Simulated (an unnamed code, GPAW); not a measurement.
# MoSeS (model structure): second-harmonic generation and kin

Aim: the second-order susceptibility of MoSeS (model structure), which has no centre of inversion. The cell was made here by substitution or stacking, whether or not such a phase is known. The cell is first relaxed with the unnamed code.

Main program and level: GPAW 26.7.0; DFT, RPBE, plane-wave PAW (GPAW data sets), scalar-relativistic, independent-particle second-harmonic generation.

Most raw output is cut from this account.

**1. The starting structure**

The cell holds 3 atoms: 1 Mo, 1 Se and 1 S. Its edges and angles: a = 3.188 Å, b = 3.188 Å, c = 30.127 Å, α = 90.0°, β = 90.0°, γ = 120.0°. All W replaced by Mo in a single layer of WSeS. Vacuum lies along c. The height across the vacuum is the one that the program set for its solve, not the one typed.

**2. Relaxation**

The structure was built or cut out here, so it is relaxed before any spectrum is computed.

This step: DFT, RPBE, plane-wave PAW, default files, scalar-relativistic, relaxation (unnamed code).

Input file input.yaml:

```yaml
crystal:
  lattice:
    - [3.1876830232, 0.0, 0.0]
    - [-1.5938415116, 2.7606144773, 0.0]
    - [0.0, 0.0, 19.22355968]
  atoms:
    - { symbol: Mo, position: [0.0, 0.0, 0.49562623] }
    - { symbol: Se, position: [0.3333333333, 0.6666666667, 0.58228409] }
    - { symbol: S, position: [0.3333333333, 0.6666666667, 0.41771591] }
  periodic: [true, true, false]
kpoints:
  mp_grid: { grid: [8, 8, 1] }
scf:
  occupations: { method: fermi_dirac, width: 0.05 }
hamiltonian:
  xc: rpbe
output:
  forces: true
  stress: true
relax:
  f_tol: 0.02
  max_steps: 50
  cell: {}
```

Run with:

```
$ dft run input.yaml --threads 1 --pin off --max-ram 4096MiB --backend cpu --events-out ev --progress --plain --runs-dir out
```

It took 28 s on 1 thread of Arm Neoverse V2, shared host; peak memory 0.45 GiB.

With the open boundary the program solves in a cell lengthened to 30.1 Å along the normal; volumes below are of that cell.

Relaxation path:

```
step  energy less that of the first step (eV)  largest force component (eV/Å)  volume (Å³)
   1                                   0.0000                          1.2814       265.12
   2                                  -0.1327                          0.6129       280.25
   3                                  -0.1452                          0.1067       282.55
   4                                  -0.1466                          0.0891       279.66
   5                                  -0.1468                          0.0030       280.40
  6*                                  -0.1473                          0.0031       280.40
```

Relaxation steps marked * repeat the geometry before them on a plane-wave basis chosen anew for their cell, so energy and pressure can jump there.

The run keeps the 6 symmetry operations that it works with, so distortions that break them were not tested.

```
cell as run  before  after  change
      a (Å)   3.188  3.278  +2.8 %
      b (Å)   3.188  3.278  +2.8 %
```

The atoms that moved most (Å, along periodic axes as changes of fractional coordinates times the final cell, across vacuum about the mean position):

```
atom     dx     dy      dz  length
 Se2  0.000  0.000   0.037   0.037
  S3  0.000  0.000  -0.035   0.035
```

Final coordinates:

```
Mo Se S
1.0
     3.27829    0.00000    0.00000
    -1.63914    2.83908    0.00000
     0.00000    0.00000   30.12717
Mo Se S
1 1 1
Direct
  0.00000 0.00000 0.31617
  0.33333 0.66667 0.37277
  0.33333 0.66667 0.26539
```

The relaxation ends with a largest force component of 0.0031 eV/Å.

**3. Ground state**

The self-consistent density comes first; it also tells whether there is a gap, which decides the occupations and the need for a Drude term.

This step: DFT, RPBE, plane-wave PAW (GPAW data sets), scalar-relativistic, ground state (GPAW 26.7.0).

The cell differs from the one that the last finished run ended in (c 30.127 → 19.224 Å).

Input file gs.py:

```python
from ase import Atoms
from ase.dft.bandgap import bandgap
from gpaw import GPAW, PW, FermiDirac

atoms = Atoms(['Mo', 'Se', 'S'],
              cell=[[3.278287646403, 0.000000000000, 0.000000000000],
                    [-1.639143823201, 2.839080382698, 0.000000000000],
                    [0.000000000000, 0.000000000000, 19.223559680000]],
              scaled_positions=[[1.000000000000, 0.000000000000, 0.495434012000],
                                [0.333333333333, 0.666666666667, 0.584143424700],
                                [0.333333333333, 0.666666666667, 0.415856575300]],
              pbc=[True, True, False])
atoms.calc = GPAW(mode=PW(400), xc='RPBE', kpts={'size': (8, 8, 1), 'gamma': True},
                  occupations=FermiDirac(0.05), maxiter=150, txt='gs.txt')
print('energy (eV)', atoms.get_potential_energy())
print('Fermi level (eV)', atoms.calc.get_fermi_level())
print('valence electrons', atoms.calc.get_number_of_electrons())
print('gap (eV)', bandgap(atoms.calc, output=None)[0])
print('direct gap (eV)', bandgap(atoms.calc, direct=True, output=None)[0])
atoms.calc.write('gs.gpw')
```

Run with:

```
$ OMP_NUM_THREADS=1 python gs.py
```

Numbers from this step:

```
energy                 : -19.92 eV
Fermi energy           : -0.5126 eV
gap on the k-mesh      : 1.576 eV
direct gap on the mesh : 1.730 eV
electrons              : 26
```

There is a gap, 1.58 eV on this mesh (points off the mesh can give less).

**4. Momentum matrix elements**

Second-order sums need momentum matrix elements between all pairs of bands on a mesh that isn't folded by the point group.

This step: DFT, RPBE, plane-wave PAW (GPAW data sets), scalar-relativistic, bands at fixed density, momentum matrix elements (GPAW 26.7.0).

Input file nlo.py:

```python
from ase.dft.bandgap import bandgap
from gpaw import GPAW, FermiDirac
from gpaw.nlopt.matrixel import make_nlodata

calc = GPAW('gs.gpw').fixed_density(kpts={'size': (24, 24, 1), 'gamma': True}, nbands=32, convergence={'bands': 26},
                                    occupations=FermiDirac(0.001), symmetry={'point_group': False, 'time_reversal': True}, txt='nlo.txt')
print('gap (eV)', bandgap(calc, output=None)[0])
print('direct gap (eV)', bandgap(calc, direct=True, output=None)[0])
print('top band over the Fermi level (eV)', min(calc.get_eigenvalues(kpt=k)[25] for k in range(len(calc.get_ibz_k_points()))) - calc.get_fermi_level())
calc.write('nlo.gpw', mode='all')
make_nlodata('nlo.gpw', ni=1, nf=26).write('mml.npz')
```

Run with:

```
$ OMP_NUM_THREADS=1 python nlo.py
```

This step gave:

| Quantity | Value |
| --- | --- |
| direct gap on the mesh | 1.477 eV |

**5. Second-harmonic generation**

χ(2) couples two photons to one and vanishes in a crystal with a centre of inversion.

This step: DFT, RPBE, plane-wave PAW (GPAW data sets), scalar-relativistic, independent-particle second-harmonic generation (GPAW 26.7.0).

Input file shg.py:

```python
import numpy as np
from gpaw.mpi import world
from gpaw.nlopt.basic import NLOData
from gpaw.nlopt.shg import get_shg

nlodata = NLOData.load('mml.npz', comm=world)
w = np.linspace(0.05, 6, 121)
for pol in ['xxy', 'xxz', 'zxx', 'zzz']:
    x = get_shg(nlodata, freqs=w, eta=0.05, pol=pol, eshift=0, gauge='lg', out_name=f'shg_{pol}.npy')
    np.savetxt(f'shg_{pol}.txt', np.c_[w, x[1].real * 1e12, x[1].imag * 1e12], fmt='%.5g', header='eV, Re and Im chi(2) in pm/V')
```

Run with:

```
$ OMP_NUM_THREADS=1 python shg.py
```

Numbers from this step:

| Quantity | Value |
| --- | --- |
| largest chi(2) component at low energy | 151.4 nm pm/V |
| largest chi(2) at a resonance | 794.0 nm pm/V |

The |χ(2)(−2ω;ω,ω)| by pump photon energy; values in nm pm/V:

```
pump photon energy (eV)   xxy   xxz   zxx   zzz
                    0.5   236  7.60  17.5  6.99
                    1.0   322  18.2  9.81  4.80
                    1.5   546   143   105  89.0
                    2.0   597   114   147  49.6
                    2.5   623   106   446  76.7
                    3.0   433  67.2   239   109
                    3.5  56.5  37.1   193  25.4
                    4.0   127   102  44.2  11.2
                    4.5  41.6  70.2  84.5  74.8
                    5.0  59.7  11.7   126   185
                    5.5  88.8  42.7   111  56.4
                    6.0  54.3  33.9  16.4  86.5
```

**6. Shift current**

The shift current is the intrinsic part of the bulk photovoltaic effect.

This step: DFT, RPBE, plane-wave PAW (GPAW data sets), scalar-relativistic, independent-particle shift current (GPAW 26.7.0).

Input file shift.py:

```python
import numpy as np
from gpaw.mpi import world
from gpaw.nlopt.basic import NLOData
from gpaw.nlopt.shift import get_shift

nlodata = NLOData.load('mml.npz', comm=world)
w = np.linspace(0.0, 8, 121)
for pol in ['xxy', 'xxz', 'zxx', 'zzz']:
    x = get_shift(nlodata, freqs=w, eta=0.1, pol=pol, eshift=0, Etol=0.01, out_name=f'shift_{pol}.npy')
    np.savetxt(f'shift_{pol}.txt', np.c_[w, x[1].real * 1e6], fmt='%.5g', header='eV, sigma in uA/V^2')
```

Run with:

```
$ OMP_NUM_THREADS=1 python shift.py
```

Read-outs, printed or worked out from the files:

```
largest shift conductivity in size : 26.45 nm uA/V²
```

Table of shift-current conductivity by photon energy; values in nm uA/V²:

```
photon energy (eV)     xxy      xxz     zxx       zzz
               0.0       0        0       0         0
               0.5  -0.176  -0.0167  0.0155    5.5e-4
               1.0  -0.637  -0.0502  0.0352   0.00110
               1.5   -8.74   -0.375  -0.216  -0.00344
               2.0   -7.88   -0.379    1.09   -0.0270
               2.5   -6.71    -3.66    5.34   -0.0374
               3.0   -3.32    -5.66    2.20      1.26
               3.5   -20.9    -2.11   -5.56     -2.52
               4.0   -12.1    -1.10   -5.32     -2.57
               4.5   -1.25    0.965   -3.18    -0.398
               5.0    5.50     11.5  -0.652     -3.08
               5.5    10.3    -8.18    2.36     -3.09
               6.0    6.15     6.18    2.32      1.63
               6.5    4.78    -1.38    1.85      2.02
               7.0    6.74     2.89    1.85      2.89
               7.5    2.23     1.16    1.67      2.10
               8.0  -0.254    0.309   0.898     0.747
```

**7. Broadening in the shift current, 0.2 eV**

Only the lines' width or shape changes, not the transitions.

Input file shift.py:

```python
import numpy as np
from gpaw.mpi import world
from gpaw.nlopt.basic import NLOData
from gpaw.nlopt.shift import get_shift

nlodata = NLOData.load('mml.npz', comm=world)
w = np.linspace(0.0, 8, 121)
for pol in ['xxy', 'xxz']:
    x = get_shift(nlodata, freqs=w, eta=0.2, pol=pol, eshift=0, Etol=0.01, out_name=f'shift_{pol}.npy')
    np.savetxt(f'shift_{pol}.txt', np.c_[w, x[1].real * 1e6], fmt='%.5g', header='eV, sigma in uA/V^2')
```

Run with:

```
$ OMP_NUM_THREADS=1 python shift.py
```

This step gave:

| Property | Result |
| --- | --- |
| largest shift conductivity in size | 18.13 nm uA/V² |

Shift-current conductivity against photon energy; values in nm uA/V²:

```
photon energy (eV)     xxy       xxz
               0.0       0         0
               0.5  -0.345   -0.0329
               1.0   -1.19   -0.0968
               1.5   -7.21    -0.385
               2.0   -8.46    -0.703
               2.5   -7.74     -3.27
               3.0   -5.40     -5.20
               3.5   -16.0     -2.40
               4.0   -11.3     0.752
               4.5   -1.41      3.91
               5.0    5.34      9.38
               5.5    8.06     0.205
               6.0    5.47      4.29
               6.5    4.40  -0.00658
               7.0    5.54      2.95
               7.5    2.43      1.72
               8.0   0.201     0.499
```

**8. What came out**

| Quantity | Value |
| --- | --- |
| largest chi(2) component at low energy (second-harmonic generation, xxy) | 151 nm pm/V |
| largest shift conductivity in size (shift current) | 26.4 nm uA/V² |
| largest shift conductivity in size (broadening in the shift current, 0.2 eV) | 18.1 nm uA/V² |

**Reading.** The largest component at low energy is 151 nm pm/V; the highest resonance of the components run reaches 794 nm pm/V on the program's fine grid, a height that hangs on mesh and broadening. Heights and fine structure depend on the k-mesh and the broadening typed. These are independent-particle sums without local fields or excitons, and a gap that is too small makes χ(2) too large. The scripts print values over the cell's volume; the tables give them times the cell height, 1.92 nm.

[Machine, clock and banner lines and Python warnings are left out of the logs.]

[Logs are printed without paths, hosts, clocks, repeated set-up lines and the standing remarks that a program may print on its own settings, such as how far it seeks lower states.]

[Hosts, paths, dates, database ids (printed as entryN), source tags and the programs' standing remarks are cut or masked in the printed files.]
